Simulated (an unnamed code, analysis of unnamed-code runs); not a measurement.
# Li2ZnCl4 (Fd-3m):Cl_i (−1), core-level shifts

Aim: core-level binding energies of the atoms next to Cl_i in Li2ZnCl4 (Fd-3m), against far atoms. Model: a cell of 56 host atoms with 1 Cl put in, relaxed beforehand.

Main program and level: unnamed code; plane-wave PAW DFT, PBEsol; single point of a charged defect supercell with a full core hole on one atom; PAW set soft_1.

### 1. The starting structure

The cell holds 57 atoms: 16 Li, 8 Zn and 33 Cl. Its edges and angles: a = 10.232 Å, b = 10.232 Å, c = 10.232 Å, α = 90.0°, β = 90.0°, γ = 90.0°. It derives from Li2ZnCl4 (space group Fd-3m). Nearest the centre at fractional (0.125, 0.409, 0.341): Cl57 at 0.61 Å, Zn18 at 2.17 Å, Zn21 at 2.25 Å, Cl33 at 2.72 Å, Cl46 at 2.85 Å, Li10 at 2.88 Å, Cl41 at 2.92 Å, Cl53 at 2.96 Å. The cell carries charge −1.

The cell's shortest repeat is 10.2 Å.

### 2. A core hole on one atom

The cell is charged (−1), so each hole is a run of its own, at one more unit of charge.

core.qm1.Zn_a/input.yaml reads:

```yaml
crystal:
  lattice:
    - [10.23227833, 0.0, 0.0]
    - [0.0, 10.23227833, 0.0]
    - [0.0, 0.0, 10.23227833]
  atoms:
    - { symbol: Li, position: [0.37621265643, 0.37175463166, 0.61983205608] }
    - { symbol: Li, position: [0.37563329048, 0.8727115224, 0.12536275774] }
    - { symbol: Li, position: [0.91257127981, 0.36512835627, 0.1460596261] }
    - { symbol: Li, position: [0.87763572958, 0.87088929106, 0.62713316669] }
    - { symbol: Li, position: [0.37019772919, 0.12503391825, 0.88226270036] }
    - { symbol: Li, position: [0.37034320542, 0.6298329602, 0.38192393316] }
    - { symbol: Li, position: [0.86810803646, 0.1278717801, 0.38210956386] }
    - { symbol: Li, position: [0.87601849739, 0.62071179226, 0.87765117647] }
    - { symbol: Li, position: [0.12362871491, 0.12589794217, 0.6196088787] }
    - { symbol: Li, position: [0.11925549437, 0.62989374259, 0.16751589435] }
    - { symbol: Li, position: [0.62600800314, 0.12672766209, 0.12373437555] }
    - { symbol: Li, position: [0.62790664204, 0.62145307931, 0.6271682862] }
    - { symbol: Li, position: [0.13258943332, 0.39631471955, 0.84751398159] }
    - { symbol: Li, position: [0.13177373354, 0.89760317921, 0.37653020101] }
    - { symbol: Li, position: [0.61241876417, 0.37328554947, 0.37099481784] }
    - { symbol: Li, position: [0.62621819366, 0.87372689286, 0.87644154808] }
    - { symbol: Zn, position: [0.00076642108, -0.00066486981, -0.00274036291] }
    - { symbol: Zn, position: [0.00148848303, 0.4997404465, 0.48801730663] }
    - { symbol: Zn_a, position: [0.50366933261, -0.00067207328, 0.50348724939] }
    - { symbol: Zn, position: [0.49904411019, 0.49791187524, 0.00113409851] }
    - { symbol: Zn, position: [0.24623107926, 0.25529534655, 0.2413960538] }
    - { symbol: Zn, position: [0.24870818054, 0.75363896938, 0.75000909528] }
    - { symbol: Zn, position: [0.74820932718, 0.25190813787, 0.7508503651] }
    - { symbol: Zn, position: [0.74946449179, 0.74997812861, 0.25370684278] }
    - { symbol: Cl, position: [0.38614989351, 0.11619222662, 0.12577931521] }
    - { symbol: Cl, position: [0.38049750454, 0.62334810359, 0.62635716595] }
    - { symbol: Cl, position: [0.8747640528, 0.11765649284, 0.62600127279] }
    - { symbol: Cl, position: [0.88023819528, 0.61944795903, 0.12911947274] }
    - { symbol: Cl, position: [0.3809553296, 0.37211983987, 0.86205085733] }
    - { symbol: Cl, position: [0.37811391349, 0.87607533982, 0.37093733812] }
    - { symbol: Cl, position: [0.83222633308, 0.36166840236, 0.39919236244] }
    - { symbol: Cl, position: [0.86864949723, 0.86595006824, 0.87499681622] }
    - { symbol: Cl, position: [0.38595270944, 0.37461115285, 0.37738927346] }
    - { symbol: Cl, position: [0.38274311273, 0.87495176301, 0.88058561271] }
    - { symbol: Cl, position: [0.87899657796, 0.37860596869, 0.87510860221] }
    - { symbol: Cl, position: [0.87368363962, 0.88222882663, 0.38052875024] }
    - { symbol: Cl, position: [0.37368158785, 0.12626268622, 0.62992015904] }
    - { symbol: Cl, position: [0.3655691778, 0.62172602387, 0.1310211905] }
    - { symbol: Cl, position: [0.8717172732, 0.12532874857, 0.1284579404] }
    - { symbol: Cl, position: [0.87473562945, 0.6252502554, 0.62519345108] }
    - { symbol: Cl, position: [0.13114972665, 0.37064766709, 0.62357309759] }
    - { symbol: Cl, position: [0.12881233463, 0.87457701787, 0.13015899279] }
    - { symbol: Cl, position: [0.63036404551, 0.37235564925, 0.12610069303] }
    - { symbol: Cl, position: [0.62994933644, 0.86910410856, 0.63164967533] }
    - { symbol: Cl, position: [0.13098516521, 0.09911376322, 0.85203490982] }
    - { symbol: Cl, position: [0.13791335206, 0.67960434783, 0.40304012965] }
    - { symbol: Cl, position: [0.62640011112, 0.1244424429, 0.37058734117] }
    - { symbol: Cl, position: [0.62992364603, 0.62829732678, 0.87528950072] }
    - { symbol: Cl, position: [0.13879669319, 0.31505095026, 0.05219841656] }
    - { symbol: Cl, position: [0.12000038543, 0.884389013, 0.62706769859] }
    - { symbol: Cl, position: [0.61466187871, 0.37924503772, 0.62858853517] }
    - { symbol: Cl, position: [0.62254850758, 0.87503066643, 0.12136630861] }
    - { symbol: Cl, position: [0.12091234912, 0.12213314566, 0.37821683189] }
    - { symbol: Cl, position: [0.12236191481, 0.62724129952, 0.88156320281] }
    - { symbol: Cl, position: [0.62209962771, 0.11961186895, 0.87885008168] }
    - { symbol: Cl, position: [0.61752186505, 0.62476651436, 0.38041319616] }
    - { symbol: Cl, position: [0.09123902648, 0.42604443488, 0.29594597789] }
basis:
  ecutwfc: 420
  xc_grid: 2
hamiltonian:
  xc: pbesol
  pseudopotentials:
    kind: paw
    core_hole: { Zn_a: "2p" }
    paw: { folder: soft_1 }
    xc_functional: pbe
kpoints:
  mp_grid: { grid: [1, 1, 1] }
magnetization:
  spin_polarized: true
  initial_magnetization: 0
  spin_locking: { lock_magnetization: hard }
scf:
  occupations: { method: fermi_dirac, width: 0.01 }
  max_iter: 60
output: {}
```

Command:

```
$ dft run input.yaml --threads 4 --pin off --max-ram 7536MiB --backend cpu --events-out ev --progress --plain --runs-dir out
```

Numbers of over 12 decimals in the logs are rounded to 6 here.

The log of the run:

```text
[... repeated set-up lines and file paths are left out, and long positions are rounded to six places ...]
Engine: dft, aarch64-unknown-linux-gnu
Pseudopotentials: kind: paw
Pseudopotential: Li, paw, valence charge 3, recommended cutoff 420 eV (normal), soft_1/Li.paw
Pseudopotential: Zn, paw, valence charge 12, recommended cutoff 420 eV (normal), soft_1/Zn.paw
Pseudopotential: Zn_a, paw, valence charge 13, recommended cutoff 420 eV (normal), soft_1/Zn.paw, 2p core hole on 1 atom (core spin parallel to the valence's): core energy change +1341.911691 eV an atom, in the total energy; scattering error 0.022 eV; [...]
Pseudopotential: Cl, paw, valence charge 7, recommended cutoff 420 eV (normal), soft_1/Cl.paw
Several datasets of one element share the cell: Zn, Zn_a
Functional definition: PBEsol
  exchange = pbesol_x
  correlation = pbesol_c
Crystal: 57 atoms, lattice volume = 1071.315 Å³
Basis set: ecut = 420 eV, 20863 PW (Γ), exchange–correlation on 144×144×144 points (8 copies of the dense FFT grid, shifted against one another)
Bands: 245, of which v1, the nominal top of the filled ones, is band 188 counted from 1 (187 counted from 0)
Symmetry: 1 space group operations
Space group: P1 (ITA 1), of the structure as read, at distance tolerance 1.0e-4 Å
k-points: 1
Non-local potential: Li, projectors of the file, l = 0: 3, l = 1: 2, l = 2: 1
Non-local potential: Zn, projectors of the file, l = 0: 2, l = 1: 2, l = 2: 3, l = 3: 1
Non-local potential: Zn_a, projectors of the file, l = 0: 2, l = 1: 2, l = 2: 3, l = 3: 1
Non-local potential: Cl, projectors of the file, l = 0: 2, l = 1: 2, l = 2: 1
PAW form: soft (Blöchl's): semilocal exchange-correlation on the pseudo side does not see the compensation charge
PAW frozen core: Zn, regenerated for the run's functional, and the local potential with it (the file was generated under x = pbe(κ = 0.804, μ = 0.219515), c = pbe(β = 0.066725))
PAW frozen core: Zn_a, regenerated for the run's functional, and the local potential with it (the file was generated under x = pbe(κ = 0.804, μ = 0.219515), c = pbe(β = 0.066725))
PAW frozen core: Cl, regenerated for the run's functional, and the local potential with it (the file was generated under x = pbe(κ = 0.804, μ = 0.219515), c = pbe(β = 0.066725))
PAW one-centre angular grid: Li, 110 points (default); XC on 64 Gauss nodes
PAW one-centre angular grid: Zn, 590 points (default); XC on 64 Gauss nodes
PAW one-centre angular grid: Zn_a, 590 points (default); XC on its mesh's 2673 points in the sphere
PAW one-centre angular grid: Cl, 110 points (default); XC on 64 Gauss nodes
Initial density: superposition of atomic densities (chi_scale 0.1, normalization cell, long waves kept (reshape's long-wave potential 0.15 eV rms))
Initial wavefunctions: pseudopotential atomic-orbital guess
Functional: x = pbesol(κ = 0.804, μ = 0.123457), c = pbesol(β = 0.046)
SCF iter   1: F=—  HF=-63577.632039 eV  |F-HF|=—  |Δ(HF+E_count)|=         —  Δρ=4.14e-2 (↑4.14e-2 ↓4.14e-2)  dr2=4.73e1  dr2_m=1.16e-9  M=0.000 μB ∫|m|=0.000 μB  β_m=0.30  ethr=3.10e-3  ⟨swp⟩=7.0  Hψ=2326  notcnv=0  defer=90
preconditioner: auto → Resta (q_TF=auto, 2.291 Å⁻¹)  ε∞=3.4  [insulator: Δε(μ)=1.876 eV  Ē_g=13.386 eV  σ=0.010 eV  W_gap=1.00  n_scr=202 (ndim 8)  ℏωp=20.7 eV  f_vac=0.000  D(μ)=0.00/eV (n_scr^D=0)  ε∞_Penn≈3.4]
spin=Collinear: Resta preconditioning applied to the charge; magnetization (m = ρ↑ − ρ↓) channel mixes plain (no charge-response kernel on spin).
SCF iter   2: F=—  HF=-63564.427642 eV  |F-HF|=—  |Δ(HF+E_count)|=    1.32e1  Δρ=1.96e-2 (↑1.96e-2 ↓1.94e-2)  dr2=1.23e1  dr2_m=1.30e-3  M=0.000 μB ∫|m|=0.032 μB  β_m=0.42  ethr=3.10e-3  ⟨swp⟩=3.0  Hψ=924  notcnv=0  defer=106
SCF iter   3: F=—  HF=-63560.278450 eV  |F-HF|=—  |Δ(HF+E_count)|=    4.15e0  Δρ=4.96e-3 (↑4.96e-3 ↓4.86e-3)  dr2=1.24e0  dr2_m=2.87e-4  M=0.000 μB ∫|m|=0.037 μB  β_m=0.54  ethr=3.10e-3  ⟨swp⟩=3.0  Hψ=744  notcnv=0  defer=106
SCF iter   4: F=—  HF=-63560.139798 eV  |F-HF|=—  |Δ(HF+E_count)|=   1.39e-1  Δρ=2.01e-3 (↑2.01e-3 ↓2.01e-3)  dr2=1.79e-1  dr2_m=4.58e-5  M=0.000 μB ∫|m|=0.039 μB  β_m=0.77  ethr=3.31e-4  ⟨swp⟩=5.0  Hψ=940  notcnv=0  defer=102
SCF iter   5: F=—  HF=-63560.244327 eV  |F-HF|=—  |Δ(HF+E_count)|=   1.05e-1  Δρ=7.96e-4 (↑7.96e-4 ↓7.53e-4)  dr2=1.76e-2  dr2_m=8.57e-6  M=0.000 μB ∫|m|=0.041 μB  β_m=0.69  ethr=4.75e-5  ⟨swp⟩=5.0  Hψ=764  notcnv=0  defer=102
SCF iter   6: F=—  HF=-63560.237466 eV  |F-HF|=—  |Δ(HF+E_count)|=   6.86e-3  Δρ=2.53e-4 (↑2.39e-4 ↓2.53e-4)  dr2=2.06e-3  dr2_m=5.36e-6  M=0.000 μB ∫|m|=0.040 μB  β_m=0.72  ethr=4.69e-6  ⟨swp⟩=3.5  Hψ=846  notcnv=0  defer=102
SCF iter   7: F=—  HF=-63560.238281 eV  |F-HF|=—  |Δ(HF+E_count)|=   8.15e-4  Δρ=1.68e-4 (↑1.68e-4 ↓1.68e-4)  dr2=6.81e-4  dr2_m=2.16e-7  M=0.000 μB ∫|m|=0.040 μB  β_m=0.77  ethr=5.49e-7  ⟨swp⟩=2.0  Hψ=832  notcnv=0  defer=102
SCF iter   8: F=—  HF=-63560.238476 eV  |F-HF|=—  |Δ(HF+E_count)|=   1.95e-4  Δρ=7.41e-5 (↑7.41e-5 ↓7.40e-5)  dr2=1.44e-4  dr2_m=3.75e-9  M=0.000 μB ∫|m|=0.040 μB  β_m=0.69  ethr=1.81e-7  ⟨swp⟩=2.0  Hψ=655  notcnv=0  defer=102
SCF iter   9: F=—  HF=-63560.238517 eV  |F-HF|=—  |Δ(HF+E_count)|=   4.13e-5  Δρ=1.96e-5 (↑1.96e-5 ↓1.96e-5)  dr2=1.11e-5  dr2_m=4.24e-9  M=0.000 μB ∫|m|=0.040 μB  β_m=0.65  ethr=3.83e-8  ⟨swp⟩=2.0  Hψ=724  notcnv=0  defer=102
SCF iter  10: F=—  HF=-63560.239463 eV  |F-HF|=—  |Δ(HF+E_count)|=   9.45e-4  Δρ=5.12e-6 (↑5.12e-6 ↓5.11e-6)  dr2=1.20e-6  dr2_m=2.98e-9  M=0.000 μB ∫|m|=0.040 μB  β_m=0.82  ethr=2.94e-9  ⟨swp⟩=2.0  Hψ=656  notcnv=0  defer=102
SCF iter  11: F=—  HF=-63560.239465 eV  |F-HF|=—  |Δ(HF+E_count)|=   1.91e-6  Δρ=1.50e-6 (↑1.50e-6 ↓1.50e-6)  dr2=1.12e-7  dr2_m=8.65e-11  M=0.000 μB ∫|m|=0.040 μB  β_m=0.83  ethr=3.20e-10  ⟨swp⟩=2.0  Hψ=728  notcnv=0  defer=102
SCF iter  12: F=-63560.239465 eV  HF=-63560.239465 eV  |F-HF|=1.85e-8  |Δ(HF+E_count)|=   1.24e-7  Δρ=8.85e-7 (↑8.76e-7 ↓8.85e-7)  dr2=2.23e-8  dr2_m=8.62e-13  M=0.000 μB ∫|m|=0.040 μB  ethr=2.66e-11  ⟨swp⟩=3.0  Hψ=986  notcnv=0
SCF 1 converged in 12 iterations: F = -63560.239465 eV  dr2 = 2.23e-8
  greatest PAW one-centre occupation: 1.000 electrons in one spin orbital (limit 2), on the Li atom at site 13 (counted from 0), in its partial waves of l = 0
SCF converged after 12 iterations
Stability checked in part: among states of this total moment the steps that led to this state did not find it unstable. No probe was made; neither looks for a lower state of another moment (fixed_total_moment; see scf.lower_state_search)
Magnetization: 0.0000 μB (188.0000 up, 188.0000 down)
Absolute magnetization: 0.0694 μB (∫|ρ↑−ρ↓|, with the PAW one-centre terms)
Spin contamination: 0.0004 ħ² per cell (⟨S²⟩ above its minimum at these occupations)
Per-site moments (μB) at R_I (Å): [(-1.2801803860274349e-5, 1.007625), (-1.677039199886125e-5, 1.028647), (6.567477829642539e-8, 1.017373), [... 54 left out ...]
Free energy (F): -63560.239465 eV
Harris-Foulkes:  -63560.239465 eV  (|F-HF|=1.85e-8)
Internal energy: -63560.239465 eV  (E = F + TS)
E sigma→0 (E₀):  -63560.239465 eV
Fermi energy:    4.507471 (↑ 4.504883, ↓ 4.513074) eV
--- Per-component energies (eV) ---
  E_band       = -2143.724753
  E_kinetic    = 6473.743381
  E_local      = -28683.754843  (includes V_loc(G=0)·N_el)
  E_nonlocal   = 7306.439285
  E_hartree    = 10448.213064
  E_xc         = -4277.081569
  E_vxc        = -4432.241738  (∫ρ·V_xc dr)
  E_paw        = -36329.019693  (= ΣΔE_a)
  E_vpaw       = -3704.358888  (= ΣTr[D̂ρ^β])
  E_aug_tail   = 0.005649  (compensation charges beyond the density's cutoff)
  E_ewald      = -19848.866183
  E_core_change = 1350.081445  (= ΣΔE_core)
  E_smearing   = -0.000000  (= −TS)
  E_closure    = -0.000000  (closes the sum)
  Σ components = -63560.239465   (vs F -63560.239465, Δ=0.00e0)
```

Elapsed: 15 s, on 4 threads of Arm Neoverse V2, shared host; peak memory 1.7 GiB.

### 3. The other atoms

The same input with the label on another atom. Differences of total energies between atoms of one element are shifts of the binding energy; the hole's own image term cancels, but its interaction with the images of the charged defect depends on where it sits, and is left in.

```tsv
atom	shell	distance (Å)	shift from the farthest atom (eV)	time
Cl57	2p	0.60	-0.58	14 s
Cl33	2p	2.72	-0.11	15 s
Cl46	2p	2.85	-0.62	15 s
Cl55	2p	7.55	+0.00	15 s
Zn18	2p	2.17	-0.23	15 s
Zn21	2p	2.25	-0.20	15 s
Zn19	2p	5.94	+0.00	15 s
```

### 4. Outcome

```
shift of Cl 2p on Cl46, 2.8 Å from the centre : -0.62 eV
shift of Cl 2p on Cl57, 0.6 Å from the centre : -0.58 eV
shift of Zn 2p on Zn18, 2.2 Å from the centre : -0.23 eV
shift of Zn 2p on Zn21, 2.2 Å from the centre : -0.20 eV
```

In words: The largest shift is -0.62 eV, on Cl46: a lower binding energy, as for an atom that has gained charge or whose hole is screened by the defect's electrons. Total-energy differences hold the final-state screening. The far atom is only some ångströms off, so it stands for the bulk roughly; holes see their images. Keep in mind: sampling at the zone centre alone can move energies of charged and open-shell states by tenths of an eV or more in cells of this size; PBEsol makes the gap too small and tends to spread out bound carriers.

[Logs are printed without paths, hosts, clocks, repeated set-up lines and the standing remarks that a program may print on its own settings, such as how far it seeks lower states.]

[Hosts, paths, dates, database ids (printed as entryN), source tags and the programs' standing remarks are cut or masked in the printed files.]

[For some hosts the program warned that the k-mesh of the response run may be too coarse for force constants and the static dielectric constant; such warnings are not shown here.]
